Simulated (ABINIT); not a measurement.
# Quasiparticle gap of InP (F-43m) in ABINIT, part 2 of 3

Aim: the G0W0 gap of InP (F-43m) on LDA, step by step.

ABINIT 10.8.3; LDA and many-body steps on it, plane waves. Known limits of the many-body steps: not at the basis limit; screening runs away on this mesh; no spin-orbit coupling; coarse k mesh.

So far. Step 2 (Ground state): The gap is direct, at Γ.

## 3. Bands along the symmetry lines

Level of this step: DFT, LDA, plane waves, norm-conserving pseudopotentials (ABINIT).

The cheap functional maps the bands first; the places of the edges decide which points the dearer methods must see.

Contents of run.abi:

```
acell 3*1.0 Angstrom
rprim 
  -0.000000000000 2.934350000000 2.934350000000
  2.934350000000 -0.000000000000 2.934350000000
  2.934350000000 2.934350000000 -0.000000000000
ntypat 2
znucl 49 15
natom 2
typat 1 2
xred 
  0.000000000000 0.000000000000 0.000000000000
  0.250000000000 0.250000000000 0.250000000000
pp_dirpath "pseudos"
pseudos "In.upf, P.upf"
ecut 33
iscf -2
irdden 1
kptopt 0
nkpt 50
kpt 
  0.00000000 0.00000000 0.00000000
  -0.06250000 -0.06250000 0.00000000
  -0.12500000 -0.12500000 0.00000000
  -0.18750000 -0.18750000 0.00000000
  -0.25000000 -0.25000000 0.00000000
  -0.31250000 -0.31250000 0.00000000
  -0.37500000 -0.37500000 0.00000000
  -0.43750000 -0.43750000 0.00000000
  -0.50000000 -0.50000000 0.00000000
  -0.48437500 -0.48437500 0.03125000
  -0.46875000 -0.46875000 0.06250000
  -0.45312500 -0.45312500 0.09375000
  -0.43750000 -0.43750000 0.12500000
  -0.42187500 -0.42187500 0.15625000
  -0.40625000 -0.40625000 0.18750000
  -0.39062500 -0.39062500 0.21875000
  -0.37500000 -0.37500000 0.25000000
  -0.37500000 0.00000000 0.37500000
  -0.32812500 0.00000000 0.32812500
  -0.28125000 0.00000000 0.28125000
  -0.23437500 0.00000000 0.23437500
  -0.18750000 0.00000000 0.18750000
  -0.14062500 0.00000000 0.14062500
  -0.09375000 0.00000000 0.09375000
  -0.04687500 0.00000000 0.04687500
  0.00000000 0.00000000 0.00000000
  0.00000000 0.00000000 0.06250000
  0.00000000 0.00000000 0.12500000
  0.00000000 0.00000000 0.18750000
  0.00000000 0.00000000 0.25000000
  0.00000000 0.00000000 0.31250000
  0.00000000 0.00000000 0.37500000
  0.00000000 0.00000000 0.43750000
  -0.00000000 -0.00000000 0.50000000
  -0.06250000 -0.03125000 0.46875000
  -0.12500000 -0.06250000 0.43750000
  -0.18750000 -0.09375000 0.40625000
  -0.25000000 -0.12500000 0.37500000
  -0.31250000 -0.15625000 0.34375000
  -0.37500000 -0.18750000 0.31250000
  -0.43750000 -0.21875000 0.28125000
  -0.50000000 -0.25000000 0.25000000
  -0.50000000 -0.28125000 0.21875000
  -0.50000000 -0.31250000 0.18750000
  -0.50000000 -0.34375000 0.15625000
  -0.50000000 -0.37500000 0.12500000
  -0.50000000 -0.40625000 0.09375000
  -0.50000000 -0.43750000 0.06250000
  -0.50000000 -0.46875000 0.03125000
  -0.50000000 -0.50000000 0.00000000
istwfk *1
nband 23
nbdbuf 5
tolwfr 1e-07
nstep 50
prtwf 0
prtvol 0
indata_prefix "in"
outdata_prefix "out"
tmpdata_prefix "tmp"
```

Command:

```
OMP_NUM_THREADS=1 mpirun -n 4 abinit run.abi > log
```

Numbers of over 12 decimals in the logs are rounded to 6 here.

Output:

```text
.Version 10.8.3 of ABINIT. v10.8.2 released Aug 2026.

 Symmetries : space group F-4 3 m (#216); Bravais cF (face-center cubic)
[... echo of the input left out ...]
== DATASET  1 ==================================================================
-   mpi_nproc: 4, omp_nthreads: 1 (-1 if OMP is not activated)

--- !DatasetInfo
iteration_state: {dtset: 1, }
dimensions: {natom: 2, nkpt: 50, mband: 23, nsppol: 1, nspinor: 1, nspden: 1, mpw: 3119, }
cutoff_energies: {ecut:  33.0, pawecutdg:  -1.0, }
electrons: {nelect:   2.60000000E+01, charge:   0.00000000E+00, occopt:   1.00000000E+00, tsmear:   1.00000000E-02, }

 Real(R)+Recip(G) space primitive vectors, cartesian coordinates (Bohr,Bohr^-1):
 R(1)=  0.0000000  5.5451179  5.5451179  G(1)= -0.0901694  0.0901694  0.0901694
 R(2)=  5.5451179  0.0000000  5.5451179  G(2)=  0.0901694 -0.0901694  0.0901694
 R(3)=  5.5451179  5.5451179  0.0000000  G(3)=  0.0901694  0.0901694 -0.0901694
 Unit cell volume ucvol=  3.4100625E+02 bohr^3
 Angles (23,13,12)=  6.00000000E+01  6.00000000E+01  6.00000000E+01 degrees

 getcut: wavevector=  0.0000  0.0000  0.0000  ngfft=  45  45  45
         ecut(hartree)=     33.000   => boxcut(ratio)=   2.16973

--- Pseudopotential description ------------------------------------------------
- In Generated using ONCVPSP code by D. R. Hamann
- 49.00000  21.00000  180309                  znucl, zion, pspdat
12 -1012 2 -1 1894                            pspcod,pspxc,lmax,lloc,mmax
     nproj     2     2     2
  pspatm : epsatm=   33.93291270
         --- l  ekb(1:nproj) -->
             0    8.377455   -0.565121
             1    2.447487   -1.211193
             2   -3.400789   -0.970230
 pspatm: atomic psp has been read  and splines computed

- P Generated using ONCVPSP code by D. R. Hamann
- 15.00000   5.00000  180309                  znucl, zion, pspdat
12 -1012 2 -1 1298                            pspcod,pspxc,lmax,lloc,mmax
     nproj     2     2     2
  pspatm : epsatm=    7.03163270
         --- l  ekb(1:nproj) -->
[...]
pspatm: atomic psp has been read  and splines computed

--------------------------------------------------------------------------------

================================================================================
 prteigrs : about to open file out_EIG
 Non-SCF case, kpt    1 (  0.00000  0.00000  0.00000), residuals and eigenvalues=
  2.35E-08  1.18E-08  1.79E-08  3.75E-08  8.67E-09  2.06E-08  2.33E-08  1.24E-08
  3.36E-08  7.38E-08  2.26E-08  7.18E-08  3.84E-08  7.54E-08  2.91E-08  5.06E-08
  9.49E-08  6.78E-08  5.74E-08  7.36E-08  2.28E-08  3.93E-08  7.71E-08
 -4.0422E+00 -2.5203E+00 -2.5203E+00 -2.5203E+00 -3.4687E-01 -3.4687E-01
 -3.4687E-01 -3.4129E-01 -3.4129E-01 -2.4972E-01  1.7407E-01  1.7407E-01
  1.7407E-01  1.9088E-01  3.1951E-01  3.1951E-01  3.1951E-01  4.7741E-01
  5.1983E-01  5.1983E-01  5.7964E-01  5.7964E-01  5.7964E-01
[...]
5.2223E-01  5.2520E-01  5.9899E-01  5.9899E-01  6.1171E-01
[...]
Non-SCF case, kpt   49 ( -0.50000 -0.46875  0.03125), residuals and eigenvalues=
[...]
5.7266E-01  6.0409E-01  6.0499E-01  6.6642E-01  7.5527E-01
 Non-SCF case, kpt   50 ( -0.50000 -0.50000  0.00000), residuals and eigenvalues=
[...]
-3.4299E-01 -3.4299E-01 -3.3992E-01 -1.6131E-01 -4.1291E-02  8.7883E-02
  8.7883E-02  2.3298E-01  2.5184E-01  5.0388E-01  5.1904E-01  5.1904E-01
  5.7053E-01  6.0432E-01  6.0432E-01  6.6074E-01  7.5975E-01

--- !ResultsGS
iteration_state: {dtset: 1, }
comment   : Summary of ground state results
lattice_vectors:
- [ -0.0000000,   5.5451179,   5.5451179, ]
- [  5.5451179,  -0.0000000,   5.5451179, ]
- [  5.5451179,   5.5451179,  -0.0000000, ]
lattice_lengths: [   7.84198,    7.84198,    7.84198, ]
lattice_angles: [ 60.000,  60.000,  60.000, ] # degrees, (23, 13, 12)
lattice_volume:   3.4100625E+02
convergence: {deltae:  0.000E+00, res2:  0.000E+00, residm:  9.962E-08, diffor:  0.000E+00, }
etotal    :  -2.06318175E+02
entropy   :   0.00000000E+00
fermie    :   1.74074826E-01
cartesian_stress_tensor: null
pressure_GPa: null
xred      :
- [  0.0000E+00,   0.0000E+00,   0.0000E+00, In]
- [  2.5000E-01,   2.5000E-01,   2.5000E-01,  P]
cartesian_forces: null
force_length_stats: {min: null, max: null, mean: null, }

 Integrated electronic density in atomic spheres:
 ------------------------------------------------
 Atom  Sphere_radius  Integrated_density
[...]
================================================================================

 ----iterations are completed or convergence reached----

 Mean square residual over all n,k,spin=   42.499E-09; max=  99.620E-09
 reduced coordinates (array xred) for    2 atoms
       0.000000000000      0.000000000000      0.000000000000
       0.250000000000      0.250000000000      0.250000000000

 cartesian coordinates (angstrom) at end:
    1      0.000000     0.000000     0.000000
    2      1.467175     1.467175     1.467175
 length scales=  1.889726125908  1.889726125908  1.889726125908 bohr
              =  1.000000000000  1.000000000000  1.000000000000 angstroms
 prteigrs : about to open file out_EIG
 Eigenvalues (hartree) for nkpt=  50  k points:
 kpt#   1, nband= 23, wtk=  1.00000, kpt=  0.0000  0.0000  0.0000 (reduced coord)
[...]
kpt#   2, nband= 23, wtk=  1.00000, kpt= -0.0625 -0.0625  0.0000 (reduced coord)
[...]
kpt#   3, nband= 23, wtk=  1.00000, kpt= -0.1250 -0.1250  0.0000 (reduced coord)
[...]
kpt#  49, nband= 23, wtk=  1.00000, kpt= -0.5000 -0.4687  0.0313 (reduced coord)
[...]
0.51205    0.52243    0.57266    0.60409    0.60499    0.66642    0.75527
 kpt#  50, nband= 23, wtk=  1.00000, kpt= -0.5000 -0.5000  0.0000 (reduced coord)
  -4.04214   -2.52030   -2.52030   -2.52030   -0.35350   -0.34310   -0.34299   -0.34299
  -0.33992   -0.16131   -0.04129    0.08788    0.08788    0.23298    0.25184    0.50388
   0.51904    0.51904    0.57053    0.60432    0.60432    0.66074    0.75975

== END DATASET(S) ==============================================================
================================================================================

 -outvars: echo values of variables after computation  --------
            nband          23
             nkpt          50
          spgroup         216
 [... the other variables as echoed above ...]

 Calculation completed.
```

The job ended after 15 s (4 MPI ranks of Arm Neoverse V2, shared host; peak memory 0.31 GiB).

Numbers from this step:

```yaml
gap: 0.4574 eV
k_of_the_valence_top: 0, 0, 0
k_of_the_conduction_bottom: 0, 0, 0
least_direct_gap: 0.4574 eV
```

The gap is 0.457 eV, as in the run before at this level.

Electronic bands along the path, in eV, zero at the top of the highest filled band:

| point | band 10 | band 11 | band 12 | band 13 | band 14 | band 15 | band 16 | band 17 |
| --- | --- | --- | --- | --- | --- | --- | --- | --- |
| Γ | -11.53 | 0.00 | 0.00 | 0.00 | 0.46 | 3.96 | 3.96 | 3.96 |
| halfway | -10.63 | -3.43 | -1.43 | -1.43 | 2.32 | 2.97 | 6.25 | 6.25 |
| X | -9.13 | -5.86 | -2.35 | -2.35 | 1.60 | 2.12 | 8.97 | 9.39 |
| halfway | -9.11 | -5.82 | -2.78 | -2.25 | 1.88 | 2.73 | 8.20 | 8.57 |
| U | -9.14 | -5.72 | -3.35 | -1.96 | 2.20 | 4.26 | 7.37 | 7.40 |
| jump to K | -9.14 | -5.72 | -3.35 | -1.96 | 2.20 | 4.26 | 7.37 | 7.40 |
| halfway | -10.54 | -3.88 | -2.05 | -0.58 | 2.66 | 4.53 | 4.87 | 5.08 |
| Γ | -11.53 | 0.00 | 0.00 | 0.00 | 0.46 | 3.96 | 3.96 | 3.96 |
| halfway | -10.85 | -3.52 | -0.57 | -0.57 | 1.60 | 4.67 | 4.67 | 5.16 |
| L | -9.79 | -5.82 | -0.98 | -0.98 | 1.30 | 4.70 | 4.70 | 6.90 |
| halfway | -9.47 | -5.64 | -2.74 | -1.66 | 3.02 | 4.05 | 5.76 | 7.07 |
| W | -9.05 | -5.71 | -2.99 | -2.96 | 4.18 | 4.25 | 5.39 | 6.05 |
| halfway | -9.09 | -5.79 | -2.69 | -2.68 | 2.54 | 2.96 | 7.51 | 7.57 |
| X | -9.13 | -5.86 | -2.35 | -2.35 | 1.60 | 2.12 | 8.97 | 9.39 |

The electronic bands as a text plot (rows in eV, shown from -8.0 to 6.5 only):

```
    6.2 |     ++            ++               ++          ++++
    5.6 |    +                ++                     +++++++
    5.0 |  ++              ++++++++++       +++++++++
    4.3 | +               +     ++++++   +++      ++++++++++
    3.7 |++              +         ++++++               ++ ++
    3.1 |  ++ ++        +     ++                      ++     +
    2.5 |    ++++++   ++   +++  +++                  +       +++
    1.9 |  ++   +++++++++++        ++               +         +++
    1.3 | +        +++               +   +++++++++++
    0.7 |+                            +++
    0.1 |**                        ******
   -0.5 | ***                   ******  *******
   -1.1 |    *              **** **  *         *******
   -1.7 |  ** ****        **       **    **         * *
   -2.3 |    *    ********      *                    * **     ***
   -2.9 |              **   **** **        *          ** *****
   -3.5 |     **         ***                *           *
   -4.1 |       **              *            **
   -4.7 |                     **
   -5.3 |         *        ***                 *
   -5.9 |          ********                     *****************
   -6.5 |
   -7.1 |
   -7.7 |
         Γ           X  U|K            Γ         L        W     X
```

## 4. Empty states on the mesh, 4×4×4 mesh, 171 bands

The sums over transitions need many empty states on a uniform mesh; this step solves for them.

Contents of run.abi:

```
acell 3*1.0 Angstrom
rprim 
  -0.000000000000 2.934350000000 2.934350000000
  2.934350000000 -0.000000000000 2.934350000000
  2.934350000000 2.934350000000 -0.000000000000
ntypat 2
znucl 49 15
natom 2
typat 1 2
xred 
  0.000000000000 0.000000000000 0.000000000000
  0.250000000000 0.250000000000 0.250000000000
pp_dirpath "pseudos"
pseudos "In.upf, P.upf"
ecut 33
ngkpt 4 4 4
nshiftk 1
shiftk 0 0 0
kptopt 1
chksymbreak 0
irdden 1
istwfk *1
nband 171
prtvol 0
optdriver 6
gwr_task "HDIAGO"
paral_kgb 0
occopt 1
indata_prefix "in"
outdata_prefix "out"
tmpdata_prefix "tmp"
```

Output:

```text
[banner, memory and clock lines left out]
.Version 10.8.3 of ABINIT. v10.8.2 released Aug 2026.

 Symmetries : space group F-4 3 m (#216); Bravais cF (face-center cubic)
[... echo of the input left out ...]
== DATASET  1 ==================================================================
-   mpi_nproc: 4, omp_nthreads: 1 (-1 if OMP is not activated)

--- !DatasetInfo
iteration_state: {dtset: 1, }
dimensions: {natom: 2, nkpt: 8, mband: 171, nsppol: 1, nspinor: 1, nspden: 1, mpw: 3119, }
cutoff_energies: {ecut:  33.0, pawecutdg:  -1.0, }
electrons: {nelect:   2.60000000E+01, charge:   0.00000000E+00, occopt:   1.00000000E+00, tsmear:   1.00000000E-02, }

.Using double precision arithmetic; gwpc =  8

- Reading GS density from: in_DEN

--- Pseudopotential description ------------------------------------------------
- In Generated using ONCVPSP code by D. R. Hamann
- 49.00000  21.00000  180309                  znucl, zion, pspdat
12 -1012 2 -1 1894                            pspcod,pspxc,lmax,lloc,mmax
     nproj     2     2     2
  pspatm : epsatm=   33.93291270
         --- l  ekb(1:nproj) -->
             0    8.377455   -0.565121
             1    2.447487   -1.211193
             2   -3.400789   -0.970230
 pspatm: atomic psp has been read  and splines computed

- P Generated using ONCVPSP code by D. R. Hamann
- 15.00000   5.00000  180309                  znucl, zion, pspdat
12 -1012 2 -1 1298                            pspcod,pspxc,lmax,lloc,mmax
     nproj     2     2     2
  pspatm : epsatm=    7.03163270
         --- l  ekb(1:nproj) -->
             0    6.795192    1.078292
             1    3.452929    0.907117
             2   -3.024864   -0.802189
 pspatm: atomic psp has been read  and splines computed

   1.06507818E+03                                ecore*ucvol(ha*bohr**3)

 Total charge density [el/Bohr^3]
)     Maximum=    2.8149E+00  at reduced coord.    0.0222    0.0667    0.9111
)     Minimum=    2.1013E-03  at reduced coord.    0.5111    0.4889    0.4889
   Integrated=    2.6000E+01

 === KS gaps after direct diagonalization ===
 Direct band gap semiconductor
 Fundamental gap:     0.457 (eV)
   VBM:     4.737 (eV) at k: [ 0.0000E+00,  0.0000E+00,  0.0000E+00]
   CBM:     5.194 (eV) at k: [ 0.0000E+00,  0.0000E+00,  0.0000E+00]
 Direct gap:         0.457 (eV) at k: [ 0.0000E+00,  0.0000E+00,  0.0000E+00]

== END DATASET(S) ==============================================================

 -outvars: echo values of variables after computation  --------
           etotal      0.0000000000E+00
            nband         171
             nkpt           8
          spgroup         216
 [... the other variables as echoed above ...]

 Calculation completed.
```

It took 44 s on 4 MPI ranks; peak memory 2.3 GiB; 2.9 min of CPU time.

Numbers from this step:

| Property | Result |
| --- | --- |
| gap | 0.4573 eV |
| k of the valence top | 0, 0, 0 |
| k of the conduction bottom | 0, 0, 0 |
| least direct gap | 0.4573 eV |
| k points computed | 8 |
| lowest point of the top converged band, above the valence top | 108.1618 eV |

On this mesh the gap is 0.457 eV.

## 5. Screening, 4×4×4 mesh, 163 bands, screening to 225.9 eV

The RPA dielectric matrix is built and inverted for each q.

This step: RPA screening on LDA, plane waves, norm-conserving pseudopotentials.

Changes to run.abi since step 4:

```diff
@@ -20,10 +20,11 @@
 chksymbreak 0
-irdden 1
 istwfk *1
-nband 171
-prtvol 0
-optdriver 6
-gwr_task "HDIAGO"
-paral_kgb 0
 occopt 1
+irdwfk 1
+optdriver 3
+nband 163
+ecuteps 8.3
+inclvkb 2
+awtr 1
+symchi 1
 indata_prefix "in"
```

Output:

```text
.Version 10.8.3 of ABINIT. v10.8.2 released Aug 2026.

 Symmetries : space group F-4 3 m (#216); Bravais cF (face-center cubic)
[... echo of the input left out ...]
== DATASET  1 ==================================================================
-   mpi_nproc: 4, omp_nthreads: 1 (-1 if OMP is not activated)

--- !DatasetInfo
iteration_state: {dtset: 1, }
dimensions: {natom: 2, nkpt: 8, mband: 163, nsppol: 1, nspinor: 1, nspden: 1, mpw: 3119, }
cutoff_energies: {ecut:  33.0, pawecutdg:  -1.0, }
electrons: {nelect:   2.60000000E+01, charge:   0.00000000E+00, occopt:   1.00000000E+00, tsmear:   1.00000000E-02, }

 SCREENING: Calculation of the susceptibility and dielectric matrices

 Based on a program developped by R.W. Godby, V. Olevano, G. Onida, and L. Reining.
 Incorporated in ABINIT by V. Olevano, G.-M. Rignanese, and M. Torrent.
.Using double precision arithmetic ; gwpc =  8

[... cell and pseudopotentials left out ...]
--------------------------------------------------------------------------------

 ==== K-mesh for the wavefunctions ====
 Number of points in the irreducible wedge :     8
[... list of points left out ...]
 Together with 24 symmetry operations and time-reversal symmetry
 yields    64 points in the full Brillouin Zone.

 ==== Q-mesh for the screening function ====
 Number of points in the irreducible wedge :     8
[... list of points left out ...]
 Together with 24 symmetry operations and time-reversal symmetry
 yields    64 points in the full Brillouin Zone.

 setmesh: FFT mesh size selected  =    32x   32x   32
          total number of points  =        32768

 vcoul_init : cutoff-mode = AUXILIARY_FUNCTION
 q-points for optical limit:   1
     1)      0.000010    0.000020    0.000030

- screening: taking advantage of time-reversal symmetry
- Maximum band index for partially occupied states nbvw = 13
- Remaining bands to be divided among processors   nbcw = 150
- Number of bands treated by each node ~37

 Number of electrons calculated from density =   26.0000; Expected =   26.0000
 average of density, n =  0.076245
 r_s =    1.4630
 omega_plasma =   26.6355 [eV]

 calculating chi0 at frequencies [eV] :
  1    0.000000E+00    0.000000E+00
  2    0.000000E+00    2.663552E+01

--------------------------------------------------------------------------------
  q-point number  1        q = ( 0.000000, 0.000000, 0.000000) [r.l.u.]
--------------------------------------------------------------------------------
[... chi0 elements left out ...]
 For q-point:  0.000010 0.000020 0.000030
  dielectric constant = 125.3132
  dielectric constant without local fields = 133.1429

  Average fulfillment of the sum rule on Im[epsilon] for q-point    1 :     73.76  [%]
[... wings left out ...]
  q-point number  2        q = ( 0.250000, 0.000000, 0.000000) [r.l.u.]
--------------------------------------------------------------------------------
[... chi0 elements left out ...]
  Average fulfillment of the sum rule on Im[epsilon] for q-point    2 :     83.89  [%]

 [... 6 further q-points ...]
```

The job ended after 62 s (4 MPI ranks; peak memory 1.2 GiB; 4.1 min of CPU time).

Numbers from this step:

```
ε∞ with local fields, on this mesh, along the program's q direction : 125.3
the same without local fields                                       : 133.1
plasma frequency                                                    : 26.64 eV
plane waves in the screening matrix                                 : 387
```

Local fields lower ε∞ by 6 %. The value itself is an artefact of the mesh, where one narrow direct gap carries too much weight.

[end of part 2 of 3]

[Paths, hosts, dates, memory and timing lines, banners, echoed tables and standing remarks are left out of the program output.]

[Logs are printed without paths, hosts, clocks, repeated set-up lines and the standing remarks that a program may print on its own settings, such as how far it seeks lower states.]

[Runs of the session that timed out or met a known fault of the program may be left out.]

[Hosts, paths, dates, database ids (printed as entryN), source tags and the programs' standing remarks are cut or masked in the printed files.]

[G0W0 gaps are taken among the corrected bands and points alone; a level outside them can change the order at an edge.]

[Where the unnamed code stands beside ABINIT at settings called matched, ABINIT's density can come from a denser mesh and the files from another edition; pairs whose starting gaps differed by over 0.03 eV were left out, so agreement reads better than it is.]
